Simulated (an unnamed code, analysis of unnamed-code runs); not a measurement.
# LiF (Fm-3m):V_F-V_F (F2 centre), energy along the line between two charge states (+1/0)

How strongly does a change of charge at V_F-V_F (F2 centre) couple to the lattice of LiF (Fm-3m)? We take a cell of 64 host atoms with 2 F taken out, with the states relaxed beforehand.

Program: the unnamed code. Level of theory: plane-wave PAW DFT, r2SCAN; two charge states of a defect supercell on the line between their minima, with what follows for optical transitions and capture. Results are calculated unless marked as measured.

**1. Set-up**

The cell holds 62 atoms: 32 Li and 30 F. Its edges and angles: a = 7.979 Å, b = 7.979 Å, c = 7.979 Å, α = 90.0°, β = 90.0°, γ = 90.0°. It derives from LiF (space group Fm-3m). Nearest the centre at fractional (0.250, 0.375, 0.375): Li11 at 1.53 Å, Li18 at 1.54 Å, Li55 at 2.42 Å, Li24 at 2.43 Å, Li32 at 2.43 Å, Li2 at 2.44 Å, F44 at 2.55 Å, F51 at 2.56 Å.

The host's dielectric constants go in as inputs: 2.09 for the electrons alone, 9.00 with the ions, computed on the host (DFPT, PBEsol, on the r2SCAN cell), and a cell off the functional's own equilibrium shifts the ionic part.

The cell's shortest repeat is 8.0 Å.

Found beforehand by place-levels on the two relaxed states: the level (+1/0) lies 6.84 eV above the valence top of a gap of 10.33 eV (r2SCAN).

**2. Charge 0 at its own minimum**

This point is the zero of the line: the relaxed structure of the state that holds the electron.

Contents of cc1.q0.l0/input.yaml:

```yaml
crystal:
  lattice:
    - [7.97926893, 0.0, 0.0]
    - [0.0, 7.97926893, 0.0]
    - [0.0, 0.0, 7.97926893]
  atoms:
    - { symbol: Li, position: [-0.00045382405, 0.0009646923, 0.00071250133] }
    - { symbol: Li, position: [-0.0041037171, 0.25565418157, 0.25534072311] }
    - { symbol: Li, position: [0.24975624646, -0.0080770232, 0.25045344698] }
    - { symbol: Li, position: [0.24977615899, 0.25071099005, -0.00834228785] }
    - { symbol: F, position: [0.00157985794, 0.00082720416, 0.25021415505] }
    - { symbol: F, position: [0.00158640141, 0.25048473343, 0.00053689892] }
    - { symbol: F, position: [0.24975122573, 0.00106284009, 0.00077116158] }
    - { symbol: Li, position: [-0.00315755249, -0.00152923566, 0.50008143259] }
    - { symbol: Li, position: [-0.00312472496, 0.24834887998, 0.75004538516] }
    - { symbol: Li, position: [0.24973889451, -0.0029528651, 0.75148672781] }
    - { symbol: Li, position: [0.24970788771, 0.23821470365, 0.51013243691] }
    - { symbol: F, position: [0.00051979983, -0.00227762101, 0.75076789728] }
    - { symbol: F, position: [-0.01073120679, 0.24241544943, 0.50611721387] }
    - { symbol: F, position: [0.24976673027, -0.00117523999, 0.50049675829] }
    - { symbol: F, position: [0.24977326809, 0.24806534408, 0.74964252336] }
    - { symbol: Li, position: [-0.0030951293, 0.50036346615, -0.00178509726] }
    - { symbol: Li, position: [-0.00311452281, 0.7502660133, 0.24812317711] }
    - { symbol: Li, position: [0.24973911052, 0.51036261082, 0.23810071767] }
    - { symbol: Li, position: [0.24975455836, 0.75172543003, -0.00316301425] }
    - { symbol: F, position: [-0.01067008184, 0.50634653846, 0.24220117834] }
    - { symbol: F, position: [0.00051363561, 0.75101086416, -0.0025340474] }
    - { symbol: F, position: [0.24979307427, 0.50073950279, -0.00141614243] }
    - { symbol: F, position: [0.24975038124, 0.74993359105, 0.24779454486] }
    - { symbol: Li, position: [-0.00423086837, 0.49307918604, 0.49285985022] }
    - { symbol: Li, position: [-0.00043987346, 0.74778399887, 0.74751923693] }
    - { symbol: Li, position: [0.2497546896, 0.49803446989, 0.75672907884] }
    - { symbol: Li, position: [0.24976454994, 0.75701585751, 0.49776383212] }
    - { symbol: F, position: [0.00164803956, 0.49828994791, 0.74762851098] }
    - { symbol: F, position: [0.0016521125, 0.74790858541, 0.49802000506] }
    - { symbol: F, position: [0.24975922846, 0.74767656999, 0.7474490683] }
    - { symbol: Li, position: [0.4999282933, 0.00097362718, 0.00070597056] }
    - { symbol: Li, position: [0.50358283749, 0.25567139965, 0.25538976646] }
    - { symbol: Li, position: [0.74974100523, 0.0007179249, 0.24967324084] }
    - { symbol: Li, position: [0.74972991344, 0.24996496461, 0.00046348799] }
    - { symbol: F, position: [0.49791929446, 0.00084258229, 0.25022759732] }
    - { symbol: F, position: [0.49792637025, 0.25046752389, 0.00057281736] }
    - { symbol: F, position: [0.74975338973, 0.00025652002, -1.975507e-05] }
    - { symbol: F, position: [0.7497897493, 0.24973895486, 0.24945343676] }
    - { symbol: Li, position: [0.50263283094, -0.00150991619, 0.50008243697] }
    - { symbol: Li, position: [0.50261433583, 0.24836075266, 0.75001096168] }
    - { symbol: Li, position: [0.74973330564, -0.00185290006, 0.75033284059] }
    - { symbol: Li, position: [0.74974612391, 0.24615479396, 0.50231932964] }
    - { symbol: F, position: [0.49897978697, -0.00228365428, 0.75075248423] }
    - { symbol: F, position: [0.51025448079, 0.24248301191, 0.50608139692] }
    - { symbol: F, position: [0.7497329024, -0.00502035518, 0.50004691607] }
    - { symbol: F, position: [0.74973661719, 0.24842362869, 0.75348878598] }
    - { symbol: Li, position: [0.50260995804, 0.50036804747, -0.00178387301] }
    - { symbol: Li, position: [0.50262605506, 0.7502740815, 0.24811273894] }
    - { symbol: Li, position: [0.74978087788, 0.50259106028, 0.24587324946] }
    - { symbol: Li, position: [0.74974691567, 0.75057655179, -0.00211404318] }
    - { symbol: F, position: [0.51027318876, 0.50633367416, 0.24218837431] }
    - { symbol: F, position: [0.49899539071, 0.75103193109, -0.00250003186] }
    - { symbol: F, position: [0.74975955332, 0.50031447298, -0.00528558497] }
    - { symbol: F, position: [0.74976301193, 0.75372886286, 0.24817454133] }
    - { symbol: Li, position: [0.50373351065, 0.49310886219, 0.49281197281] }
    - { symbol: Li, position: [0.49991803671, 0.74778590682, 0.7475189672] }
    - { symbol: Li, position: [0.74973340162, 0.49875868283, 0.74777576674] }
    - { symbol: Li, position: [0.74974850353, 0.74802822211, 0.49849534868] }
    - { symbol: F, position: [0.49786038756, 0.49829356055, 0.74762313108] }
    - { symbol: F, position: [0.49785709256, 0.74785891236, 0.49799807467] }
    - { symbol: F, position: [0.74979534312, 0.49911259881, 0.49885946616] }
    - { symbol: F, position: [0.74973585786, 0.74853920077, 0.74827502877] }
  host:
    repeats: [2, 2, 2]
    atoms:
      - { symbol: Li, position: [0.0, 0.0, 0.0] }
      - { symbol: Li, position: [0.0, 0.5, 0.5] }
      # ... 6 more atoms of the perfect host
basis:
  ecutwfc: 500
  xc_grid: 2
hamiltonian:
  xc: r2scan
kpoints:
  mp_grid: { grid: [1, 1, 1] }
scf:
  occupations: { method: fermi_dirac, width: 0.01 }
  max_iter: 100
output:
  forces: true
  charged_corrections:
    epsilon: 2.09
    static_epsilon: 9.0
    defect_position: [0.25, 0.375, 0.375]
  eigenvalues: true
checkpoint:
  read: "../q0.relax_smeared.run"
  write: "../cc1.q0.l0.run"
  compress: false
  write_wavefunctions: false
  write_every: 100000
```

Run with:

```sh
dft run input.yaml --threads 4 --pin off --max-ram 14131MiB --backend cpu --events-out ev --progress --plain --runs-dir out
```

Numbers of over 12 decimals in the logs are rounded to 6 here.

What it wrote:

```text
[... repeated set-up lines and file paths are left out, and long positions are rounded to six places ...]
Engine: dft, aarch64-unknown-linux-gnu
Pseudopotentials: kind: paw
Pseudopotential: Li, paw, valence charge 3, recommended cutoff 500 eV (meta_gga), Li.paw
Pseudopotential: F, paw, valence charge 7, recommended cutoff 500 eV (meta_gga), F.paw
Functional definition: r2SCAN
  parameter k0 = 0.174
  parameter k1 = 0.065
  parameter a1 = 4.9479
  exchange = r2scan_x(k0 = k0, k1 = k1, a1 = a1)
  correlation = r2scan_c
Crystal: 62 atoms, lattice volume = 508.030 Å³
Basis set: ecut = 500 eV, 12965 PW (Γ), exchange–correlation on 120×120×120 points (8 copies of the dense FFT grid, shifted against one another)
Bands: 215, of which v1, the nominal top of the filled ones, is band 153 counted from 1 (152 counted from 0)
Symmetry: 1 space group operations
Space group: P1 (ITA 1), of the structure as read, at distance tolerance 8.0e-5 Å
k-points: 1
Non-local potential: Li, projectors of the file, l = 0: 3, l = 1: 2, l = 2: 1
Non-local potential: F, projectors of the file, l = 0: 2, l = 1: 2, l = 2: 1
PAW form: soft (Blöchl's): semilocal exchange-correlation on the pseudo side does not see the compensation charge
PAW frozen core: F, regenerated for the run's functional (the file was generated under x = pbe(κ = 0.804, μ = 0.219515), c = pbe(β = 0.066725))
PAW one-centre angular grid: Li, 302 points (default); XC on 327 of its mesh's 2665 points in the sphere
PAW one-centre angular grid: F, 302 points (default); XC on 160 Gauss nodes
Initial density: read from a saved state, or passed on in memory by an earlier SCF of this step, an earlier step, the calling program or the single point that the run made first
Initial wavefunctions: those read from a saved state, or passed on in memory by an earlier step or the calling program
Functional: x = r2scan, c = r2scan; τ floored in thin density (d = 2e-4 eV/Å³)
SCF iter   1: F=—  HF=-30957.842600 eV  |F-HF|=—  |Δ(HF+E_count)|=         —  Δρ=1.02e-6  dr2=6.05e-9  dr2_τ=1.13e-9  ethr=6.25e-12  ⟨swp⟩=4.0  Hψ=516  notcnv=0
preconditioner: auto → Resta (q_TF=auto, 2.507 Å⁻¹)  ε∞=2.8  [insulator: Δε(μ)=1.410 eV  Ē_g=16.556 eV  σ=0.010 eV  W_gap=1.00  n_scr=146 (ndim 8)  ℏωp=22.2 eV  f_vac=0.000  D(μ)=0.00/eV (n_scr^D=0)  ε∞_Penn≈2.8]
SCF iter   2: F=-30957.842600 eV  HF=-30957.842600 eV  |F-HF|=1.02e-9  |Δ(HF+E_count)|=   2.20e-9  Δρ=6.44e-7  dr2=2.44e-9  dr2_τ=1.49e-10  ethr=1.98e-12  ⟨swp⟩=2.0  Hψ=372  notcnv=0
SCF 1 converged in 2 iterations: F = -30957.842600 eV  dr2 = 2.44e-9
  greatest PAW one-centre occupation: 0.999 electrons in one spin orbital (limit 2), on the Li atom at site 48 (counted from 0), in its partial waves of l = 0
SCF converged after 2 iterations
Free energy (F): -30957.842600 eV
Harris-Foulkes:  -30957.842600 eV  (|F-HF|=1.02e-9)
Internal energy: -30957.842600 eV  (E = F + TS)
E sigma→0 (E₀):  -30957.842600 eV
Fermi energy:    7.612289 eV
--- Per-component energies (eV) ---
  E_band       = -4039.690418
  E_kinetic    = 7024.599931
  E_local      = -20589.833513  (includes V_loc(G=0)·N_el)
  E_nonlocal   = 1124.439143
  E_hartree    = 7370.488695
  E_xc         = -2755.499905
  E_vxc        = -4029.500188  (∫ρ·V_xc dr)
  E_paw        = -6796.979843  (= ΣΔE_a)
  E_vpaw       = -2601.800494  (= ΣTr[D̂ρ^β])
  E_aug_tail   = 0.032837  (compensation charges beyond the density's cutoff)
  E_vtau       = 291.394041  (kinetic-family band-sum trace: ∫τ·v_τ [+ j·A + Jᵃ·Aᵃ] dr)
  E_ewald      = -16334.148200
  E_core_change = -0.941746  (= ΣΔE_core)
  E_smearing   = -0.000000  (= −TS)
  E_closure    = 0.000000  (closes the sum)
  Σ components = -30957.842600   (vs F -30957.842600, Δ=0.00e0)
--- Forces (eV/Å), atoms counted from 1 ---
  atom   1  Li    -0.00039021    -0.00001123    -0.00037583
  atom   2  Li    -0.00016007    -0.00015055     0.00147002
  [... 8 atoms left out ...]
  atom  11  Li     0.00052588     0.00431332     0.00017929
  [... 1 atom left out ...]
  atom  13  F     -0.00015779    -0.00055888    -0.00101945
  [... 4 atoms left out ...]
  atom  18  Li     0.00005202     0.00097987    -0.00018984
  [... 1 atom left out ...]
  atom  20  F     -0.00174766    -0.00006795    -0.00189754
  [... 3 atoms left out ...]
  atom  24  Li     0.00191721     0.00048711     0.00092936
  [... 7 atoms left out ...]
  atom  32  Li     0.00128382     0.00006571     0.00056260
  [... 11 atoms left out ...]
  atom  44  F      0.00034435    -0.00245071    -0.00015657
  [... 6 atoms left out ...]
  atom  51  F     -0.00045952     0.00039057    -0.00089102
  [... 3 atoms left out ...]
  atom  55  Li    -0.00125996    -0.00008481     0.00148928
  [... 7 atoms left out ...]
  max |Σ_I F_I| component: 6.82e-3 eV/Å
--- Band table (eV) ---
  k-point 0: bands = ["-41.6336", "-41.6224", "-41.6141", "-41.6087", [... 207 left out ...] "19.2419", "19.2874", "19.3650", "19.4282"]
```

It took 4.1 s on 4 threads of Arm Neoverse V1, shared host; peak memory 0.77 GiB; 15 s of CPU time.

**3. Single points along the line**

The two minima differ in many coordinates; the straight line between them reduces these to one, along which both energy curves can be drawn. Points beyond both ends test how harmonic the wells are.

Structures on the straight line R(λ) = R₀ + λ (R₁ − R₀), with the centre of mass held: λ = 0 is the minimum of charge 0, λ = 1 that of charge +1. Each run starts from a saved state.

One of them, charge +1, moment 1, at λ = -0.4:

cc1.qp1_M1.lm0.4/input.yaml differs from cc1.q0.l0/input.yaml in the positions (at λ = -0.4) and in:

```yaml
total_charge: 1
magnetization:
  spin_polarized: true
  initial_magnetization: 1
  spin_locking: { lock_magnetization: hard }
output:
  forces: true
  charged_corrections:
    epsilon: 2.09
    static_epsilon: 9.0
    defect_position: [0.25, 0.375, 0.375]
checkpoint:
  read: "../qp1_M1.relax_smeared.run"
  write: "../cc1.qp1_M1.lm0.4.run"
  compress: false
  write_wavefunctions: false
  write_every: 100000
```

What it wrote:

```text
[...]
Warning: This run holds its total moment fixed (magnetization.spin_locking.lock_magnetization: hard) and mixes its density by anderson or broyden (scf.mixing.algorithm, typed or taken by auto). [...]
Warning: checkpoint.read: the run can stay near the saved state's solution: 62 site(s) moved relative to the saved geometry (max |Δs| = 1.516e-2 fractional); [...]
[...]
E_corr1          = +1.224947  (monopole, q²α_M/2εL)
  F Makov-Payne    = n/a  (the rows are of the electrons' constant alone; dft place-levels tells what screens the charge)
  no potential alignment in this run, which stands beside a crystal: run the host's input off dft write-host-input, and read the two finished runs by dft place-levels (neither reads a slab, a wire or a sheet, whose cell leaves a vacuum)
--- Band table (eV) ---
[...]
[key lines of the parts left out:]
SCF converged after 13 iterations
Magnetization: 1.0000 μB (153.0000 up, 152.0000 down)
Free energy (F): -30964.169613 eV
Fermi energy:    5.346559 (↑ 5.493668, ↓ 3.429835) eV
```

Elapsed: 26 s, on 4 threads; peak memory 1.2 GiB.

One of them, charge 0, at λ = -0.4:

The input cc1.q0.lm0.4/input.yaml has the atoms of cc1.qp1_M1.lm0.4/input.yaml; these sections differ:

```yaml
checkpoint:
  read: "../q0.relax_smeared.run"
  write: "../cc1.q0.lm0.4.run"
  compress: false
  write_wavefunctions: false
  write_every: 100000
```

Left out against it: total_charge and magnetization.

What it wrote:

```text
[...]
Crystal: 62 atoms, lattice volume = 508.030 Å³
Basis set: ecut = 500 eV, 12965 PW (Γ), exchange–correlation on 120×120×120 points (8 copies of the dense FFT grid, shifted against one another)
Bands: 215, of which v1, the nominal top of the filled ones, is band 153 counted from 1 (152 counted from 0)
Symmetry: 1 space group operations
[...]
k-points: 1
[...]
[... 3 atoms left out ...]
  atom  24  Li    -0.25337759     0.05545574     0.05601872
  [... 7 atoms left out ...]
  atom  32  Li     0.25709028    -0.05376849    -0.05321152
  [... 11 atoms left out ...]
  atom  44  F     -0.28929791     0.14978768    -0.15414435
  [... 6 atoms left out ...]
  atom  51  F     -0.29062761    -0.15262388     0.15254184
  [... 3 atoms left out ...]
  atom  55  Li     0.25365821     0.05454792     0.05657410
  [... 7 atoms left out ...]
  max |Σ_I F_I| component: 1.19e-2 eV/Å
--- Band table (eV) ---
[...]
[key lines of the parts left out:]
SCF converged after 8 iterations
Free energy (F): -30957.758182 eV
Fermi energy:    7.220056 eV
```

Wall time 9.2 s (4 threads); peak memory 0.83 GiB; 35 s of CPU time.

All points, each state counted from its own lowest energy (eV):

| λ | Q (amu½ Å) | charge +1, moment 1 | charge 0 |
| --- | --- | --- | --- |
| -0.4 | -0.500 | 1.0738 | 0.0844 |
| 0 | 0.000 | 0.5452 | 0.0000 |
| 0.5 | 0.625 | 0.1352 | 0.1291 |
| 1 | 1.251 | 0.0000 | 0.5072 |
| 1.4 | 1.751 | 0.0867 | 0.9777 |

The 10 points took 2.6 min together, 10 s each at the median.

On a common scale the upper curve is charge +1 with an electron at the conduction bottom, so its minimum is set 3.49 eV (gap less level) over that of charge 0.

**4. Configuration-coordinate diagram**

Each curve is fitted by a parabola E = ½ Ω² Q² through its own minimum; ħΩ is the phonon energy of the one effective mode and S = relaxation energy / ħΩ its Huang–Rhys factor.

ΔQ = 1.251 amu½ Å, ΔR = 0.353 Å, so the mode's mass is 12.5 amu.

```csv
state,ħΩ (meV),relaxation energy (eV),S,largest miss of the parabola (meV)
"charge +1, moment 1",54.1,0.545,10.08,2.0
charge 0,51.7,0.507,9.80,6.3
```

(Part 1 of 2 ends here.)

[Logs are printed without paths, hosts, clocks, repeated set-up lines and the standing remarks that a program may print on its own settings, such as how far it seeks lower states.]

[Hosts, paths, dates, database ids (printed as entryN), source tags and the programs' standing remarks are cut or masked in the printed files.]

[For some hosts the program warned that the k-mesh of the response run may be too coarse for force constants and the static dielectric constant; such warnings are not shown here.]
